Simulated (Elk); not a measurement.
# How the basis cutoff moves the magnetism of LiVS2

Aim: see how far moments and order energies of LiVS2 move with the basis cutoff, and what each rung costs.

Program: Elk 11.2.3 (patched build). Level of theory: PBEsol with U = 4.10 eV, J = 0.90 eV on V d; all-electron APW+lo, Dirac cores, scalar-relativistic bands. Results are calculated unless marked as measured.

### 1. The structure

Symmetry: P-3m1, No. 164, trigonal system. The conventional cell has a = 3.380 Å, b = 3.380 Å, c = 6.138 Å, α = 90.00°, β = 90.00°, γ = 120.00°. Nearest to Li lie 6 S at 2.54 Å. V has 6 S at 2.43 Å nearest. S has 3 V at 2.43 Å and 3 Li at 2.54 Å nearest. Farther neighbours and most contacts between anions are not listed.

### 2. Rung 1 (rgkmax 4.5), start ferro +

The ladder starts at a small basis and climbs, to see from where on the results stand still.

The last three numbers of an atom's line are a seed field in its sphere. It points against the wanted moment and shrinks by the factor reducebf each loop.

File elk.in:

```
tasks
  0

xctype
  22

rgkmax
  4.5

nempty
  14

swidth
  0.003

reducebf
  0.6

epsengy
  1e-05

maxscl
  100

lmaxi
  2

gmaxvr
  10.0

spinpol
  .true.

sppath
  './'

avec
  6.38784121907 0.00000000000 0.00000000000
  -3.19392060954 5.53203277103 0.00000000000
  0.00000000000 0.00000000000 11.59932792557

atoms
  3
  'Li.in'
  1
  0.0000000000 0.0000000000 0.5000000000   0.000000 0.000000 0.000000
  'V.in'
  1
  0.0000000000 0.0000000000 0.0000000000   0.000000 0.000000 -0.200000
  'S.in'
  2
  0.3333333333 0.6666666667 0.2350000000   0.000000 0.000000 0.000000
  0.6666666667 0.3333333333 0.7650000000   0.000000 0.000000 0.000000

ngridk
  6 6 6

dft+u
  1 1
  2 2 0.150672 0.033074
```

Run with:

```sh
$ OMP_NUM_THREADS=2 elk
```

Numbers of over 12 decimals in the logs are rounded to 6 here.

What it wrote:

```text
Warning(gndstate): forces or DFT+U at lmaxo under 8 : 6
  [figures from our tests cut]: type lmaxo 8 and lmaxapw 10

--- INFO.OUT ---
┌─────────────────────────┐
│ Elk code version 11.2.3 │
└─────────────────────────┘

All units are atomic (Hartree, Bohr, etc.)

┌─────────────────────────────────────────────────┐
│ Ground-state run starting from atomic densities │
└─────────────────────────────────────────────────┘

Lattice vectors :
   6.387841219       0.000000000       0.000000000
  -3.193920610       5.532032771       0.000000000
   0.000000000       0.000000000       11.59932793

Species : 1 (Li)
 parameters loaded from : Li.in
 name : lithium
 nuclear charge    :   -3.000000000
 electronic charge :    3.000000000
 atomic mass :    12652.66898
 muffin-tin radius :    1.800000000
 number of radial points in muffin-tin :    593
 inner part over the whole radius :   0.9806707936E-02
 number on inner part of muffin-tin    :    401
 approximate nuclear radius :   0.4000070961E-04
 number of mesh points to nuclear radius :    148
 atomic positions (lattice), magnetic fields (Cartesian) :
  1 :   0.00000000  0.00000000  0.00000000    0.00000000  0.00000000  0.00000000

Species : 2 (V)
 parameters loaded from : V.in
 name : vanadium
 nuclear charge    :   -23.00000000
 electronic charge :    23.00000000
 atomic mass :    92860.67382
 muffin-tin radius :    2.366627132
 number of radial points in muffin-tin :    993
 inner part over the whole radius :   0.9961420585E-02
 number on inner part of muffin-tin    :    699
 approximate nuclear radius :   0.6897515165E-04
 number of mesh points to nuclear radius :    327
 atomic positions (lattice), magnetic fields (Cartesian) :
  1 :   0.00000000  0.00000000  0.50000000    0.00000000  0.00000000 -0.20000000

Species : 3 (S)
 parameters loaded from : S.in
 name : sulphur
 nuclear charge    :   -16.00000000
 electronic charge :    16.00000000
 atomic mass :    58450.91931
 muffin-tin radius :    2.169408204
 number of radial points in muffin-tin :    793
 inner part over the whole radius :   0.9932438642E-02
 number on inner part of muffin-tin    :    554
 approximate nuclear radius :   0.6195814986E-04
 number of mesh points to nuclear radius :    251
 atomic positions (lattice), magnetic fields (Cartesian) :
  1 :   0.33333333 -0.33333333 -0.26500000    0.00000000  0.00000000  0.00000000
  2 :  -0.33333333  0.33333333  0.26500000    0.00000000  0.00000000  0.00000000

Total number of atoms per unit cell :    4
Total muffin-tin volume :    165.4874099
 ratio of muffin-tin to unit cell volume :   0.4037320952

Spin treatment :
 spin-polarised
 global magnetic field (Cartesian) :    0.000000000       0.000000000       0.000000000
 collinear magnetisation in z-direction

Number of Bravais lattice symmetries :   24
Number of crystal symmetries         :   12
Crystal has inversion symmetry
Real symmetric eigensolver will be used

k-point grid :      6     6     6
k-point offset :    0.000000000       0.000000000       0.000000000
k-point set is reduced with full crystal symmetry group
Total number of k-points :       34

Muffin-tin radius times maximum |G+k| :    4.500000000
 using average radius
Maximum |G+k| for APW functions       :    2.116291751
Maximum (1/2)|G+k|²                   :    2.239345387
Maximum |G| for potential and density :    10.00000000
Constant for pseudocharge density :    6
 order of it for each species :   13  13  13
 order of it for pair densities of each species (exact exchange by exxq0 0: 13) :    3   4   4
Radial integration step length :    1

G-vector grid sizes :     21    21    40
Number of G-vectors :     6919

Maximum angular momentum used for
 APW functions            :    8
 outer part of muffin-tin :    6
 inner part of muffin-tin :    2

Number of empty states         :     56
Total number of valence states :    142
Total number of core states    :     30

Third-order local-orbitals added for an l without core states : T
Total number of local-orbitals :     37

Exchange-correlation functional :     22     0     0
 PBEsol, Phys. Rev. Lett. 100, 136406 (2008)
 gradient requirement :    1
 generalised gradient approximation (GGA)

DFT+U calculation
 fully localised limit (FLL)
 see Phys. Rev. B 52, R5467 (1995)
 species : 2 (V), l = 2, U =   0.15067200, J =   0.03307400

Smearing type :    3
 Fermi-Dirac
Smearing width :   0.3000000000E-02
Effective electronic temperature (K) :    947.3250744

Mixing type :    3
 Broyden mixing, J. Phys. A: Math. Gen. 17, L317 (1984)

Kohn-Sham potential initialised from atomic data

┌──────────────────────────────┐
│ Self-consistent loop started │
└──────────────────────────────┘

┌─────────────────┐
│ Loop number : 1 │
└─────────────────┘

Energies :
 Fermi                       :     0.164208
 sum of occupied eigenvalues :     -1007.1920685457
 electron kinetic            :      1763.7339460337
 core electron kinetic       :      1648.2029457238
 Coulomb                     :     -3420.9434184460
 Coulomb potential           :     -2646.6794313332
 nuclear-nuclear             :     -262.30390374627
 electron-nuclear            :     -3678.9357883390
 Hartree                     :      520.29627363926
 Madelung                    :     -2097.6037027795
 xc potential                :     -124.19222218284
 xc effective B-field        :    -0.39384489236184E-01
 external B-field            :      0.000000
 exchange                    :     -93.338453739885
 correlation                 :     -2.728067
 DFT+U                       :     0.51525527173860E-01
 electron entropic           :    -0.24404792923473E-02
 total energy                :     -1753.2269081736
 (external B-field energy excluded from total)

Density of states at Fermi energy :    82.78910833
 (states/Hartree/unit cell)

Estimated indirect band gap :   0.8630449636E-03
 from k-point 6 to k-point 17
Estimated direct band gap   :   0.3855291102E-02
 at k-point 20

Charges :
 core                        :    30.00000000
 valence                     :    28.00000000
 interstitial                :    5.728696867
 muffin-tins (core leakage)
  species : 1 (Li)
   atom 1                    :    2.137975221     (   0.000000000    )
  species : 2 (V)
   atom 1                    :    21.04067079     ( -0.2213237345E-06)
  species : 3 (S)
   atom 1                    :    14.54632856     (  0.8874724914E-04)
   atom 2                    :    14.54632856     (  0.8874724914E-04)
 total in muffin-tins        :    52.27130313
 total calculated charge     :    57.99952683
 total charge                :    58.00000000
 error                       :   0.4731735138E-03

Moments :
 interstitial                :   0.2016937362
 muffin-tins
  species : 1 (Li)
   atom 1                    :   0.2031593758E-02
  species : 2 (V)
   atom 1                    :    1.340449698
  species : 3 (S)
   atom 1                    :  -0.1053266622E-01
   atom 2                    :  -0.1053266622E-01
 total in muffin-tins        :    1.321415960
 total moment                :    1.523109696

[... earlier loops left out ...]

┌──────────────────┐
│ Loop number : 46 │
└──────────────────┘

Energies :
 Fermi                       :     0.211224
 sum of occupied eigenvalues :     -1003.6190407231
 electron kinetic            :      1766.3231191387
 core electron kinetic       :      1648.1670795456
 Coulomb                     :     -3422.9551373841
 Coulomb potential           :     -2644.0554970412
 nuclear-nuclear             :     -262.30390374627
 electron-nuclear            :     -3685.5632057429
 Hartree                     :      524.91197210504
 Madelung                    :     -2100.9273888635
 xc potential                :     -125.80324929022
 xc effective B-field        :    -0.83413592970848E-01
 external B-field            :      0.000000
 exchange                    :     -93.597818409507
 correlation                 :     -2.725728
 DFT+U                       :     0.102288
 electron entropic           :    -0.59134148322265E-04
 total energy                :     -1752.8533362189
 (external B-field energy excluded from total)

Density of states at Fermi energy :    1.210271012
 (states/Hartree/unit cell)

Estimated indirect band gap :   0.1624676945E-01
 from k-point 23 to k-point 1
Estimated direct band gap   :   0.2168519160E-01
 at k-point 1

Charges :
 core                        :    30.00000000
 valence                     :    28.00000000
 interstitial                :    5.569510491
 muffin-tins (core leakage)
  species : 1 (Li)
   atom 1                    :    2.132288938     (   0.000000000    )
  species : 2 (V)
   atom 1                    :    21.35822602     ( -0.2213282659E-06)
  species : 3 (S)
   atom 1                    :    14.46998728     (  0.8734105171E-04)
   atom 2                    :    14.46998728     (  0.8734105171E-04)
 total in muffin-tins        :    52.43048951
 total calculated charge     :    57.99957187
 total charge                :    58.00000000
 error                       :   0.4281265297E-03

Moments :
 interstitial                :   0.2384853841
 muffin-tins
  species : 1 (Li)
   atom 1                    :   0.2641249512E-02
  species : 2 (V)
   atom 1                    :    1.754220944
  species : 3 (S)
   atom 1                    :   0.2231279352E-02
   atom 2                    :   0.2231279352E-02
 total in muffin-tins        :    1.761324752
 total moment                :    1.999810136

┌──────────────────────────────┐
│ Self-consistent loop stopped │
└──────────────────────────────┘

Warning : forces or DFT+U at lmaxo under 8 : 6

Wrote STATE.OUT
```

Elapsed: 6.3 min, on 2 threads of Intel Xeon Platinum 8375C at 2.90GHz (Ice Lake), shared host; peak memory 0.16 GiB.

Spin moment in the muffin-tin sphere by atom:

| atom | spin moment in the muffin-tin sphere (μB) |
| --- | --- |
| Li1 | 0.00 |
| V2 | 1.75 |
| S3 | 0.00 |
| S4 | 0.00 |

Read from the output:

```
magnetization : 2.000 μB
final state   : ferromagnetic
```

After 46 cycles the largest moment stands at 1.75 μB.

### 3. Rung 2 (rgkmax 5.5), start ferro +

Edit elk.in of step 2 so:

```diff
@@ -7,3 +7,3 @@
 rgkmax
-  4.5
+  5.5
 
@@ -28,3 +28,3 @@
 gmaxvr
-  10.0
+  12.0
```

Run with:

```sh
$ OMP_NUM_THREADS=2 elk
```

What it wrote:

```text
Warning(gndstate): forces or DFT+U at lmaxo under 8 : 6
  [figures from our tests cut]: type lmaxo 8 and lmaxapw 10

--- INFO.OUT ---
┌─────────────────────────┐
│ Elk code version 11.2.3 │
└─────────────────────────┘

All units are atomic (Hartree, Bohr, etc.)

┌─────────────────────────────────────────────────┐
│ Ground-state run starting from atomic densities │
└─────────────────────────────────────────────────┘

Lattice vectors :
   6.387841219       0.000000000       0.000000000
  -3.193920610       5.532032771       0.000000000
   0.000000000       0.000000000       11.59932793

Species : 1 (Li)
 muffin-tin radius :    1.800000000
 atomic positions (lattice), magnetic fields (Cartesian) :
  1 :   0.00000000  0.00000000  0.00000000    0.00000000  0.00000000  0.00000000

Species : 2 (V)
 muffin-tin radius :    2.366627132
 atomic positions (lattice), magnetic fields (Cartesian) :
  1 :   0.00000000  0.00000000  0.50000000    0.00000000  0.00000000 -0.20000000

Species : 3 (S)
 muffin-tin radius :    2.169408204
 atomic positions (lattice), magnetic fields (Cartesian) :
  1 :   0.33333333 -0.33333333 -0.26500000    0.00000000  0.00000000  0.00000000
  2 :  -0.33333333  0.33333333  0.26500000    0.00000000  0.00000000  0.00000000

Total number of atoms per unit cell :    4
Total muffin-tin volume :    165.4874099
 ratio of muffin-tin to unit cell volume :   0.4037320952

Spin treatment :
 spin-polarised
 global magnetic field (Cartesian) :    0.000000000       0.000000000       0.000000000
 collinear magnetisation in z-direction

Number of Bravais lattice symmetries :   24
Number of crystal symmetries         :   12
Crystal has inversion symmetry
Real symmetric eigensolver will be used

k-point grid :      6     6     6
[...]
electron-nuclear            :     -3685.9102918178
 Hartree                     :      525.24957725586
 Madelung                    :     -2101.4110423063
 xc potential                :     -125.82043318641
 xc effective B-field        :    -0.84015122634871E-01
 external B-field            :      0.000000
 exchange                    :     -93.614324369850
 correlation                 :     -2.726695
 DFT+U                       :     0.105943
 electron entropic           :    -0.62579407293017E-04
 total energy                :     -1752.9711765115
 (external B-field energy excluded from total)

Density of states at Fermi energy :    1.308338155
 (states/Hartree/unit cell)

Estimated indirect band gap :   0.1422910798E-01
 from k-point 23 to k-point 1
Estimated direct band gap   :   0.1663167578E-01
 at k-point 1

Charges :
 core                        :    30.00000000
 valence                     :    28.00000000
 interstitial                :    5.379010583
 muffin-tins (core leakage)
  species : 1 (Li)
   atom 1                    :    2.142980070     (   0.000000000    )
  species : 2 (V)
   atom 1                    :    21.42256217     ( -0.2213289072E-06)
  species : 3 (S)
   atom 1                    :    14.52772359     (  0.8798708160E-04)
   atom 2                    :    14.52772359     (  0.8798708160E-04)
 total in muffin-tins        :    52.62098942
 total calculated charge     :    57.99920604
 total charge                :    58.00000000
 error                       :   0.7939581701E-03

Moments :
 interstitial                :   0.2118668835
 muffin-tins
  species : 1 (Li)
   atom 1                    :   0.2321968840E-02
  species : 2 (V)
   atom 1                    :    1.783256447
  species : 3 (S)
   atom 1                    :   0.1570603862E-02
   atom 2                    :   0.1570603862E-02
 total in muffin-tins        :    1.788719623
 total moment                :    2.000586507

┌──────────────────────────────┐
│ Self-consistent loop stopped │
└──────────────────────────────┘

Warning : forces or DFT+U at lmaxo under 8 : 6

Wrote STATE.OUT
```

It took 5.7 min on 2 threads; peak memory 0.17 GiB.

Spin moment in the muffin-tin sphere by atom:

| atom | spin moment in the muffin-tin sphere (μB) |
| --- | --- |
| Li1 | 0.00 |
| V2 | 1.78 |
| S3 | 0.00 |
| S4 | 0.00 |

Read from the output:

* magnetization: 2.001 μB
* final state: ferromagnetic

The largest moment moves by +0.03 μB from rung 1, at 0.90 times its CPU time.

(Continued in part 2 of 2.)

[Logs and program files are shortened in this print: banners, set-up blocks, solver, clock and traceback lines can be left out without a mark of their own.]

[Logs are printed without paths, hosts, clocks, repeated set-up lines and the standing remarks that a program may print on its own settings, such as how far it seeks lower states.]

[Hosts, paths, dates, database ids (printed as entryN), source tags and the programs' standing remarks are cut or masked in the printed files.]

[Where a cell is said to come from a database of computed structures, the database is the Materials Project.]
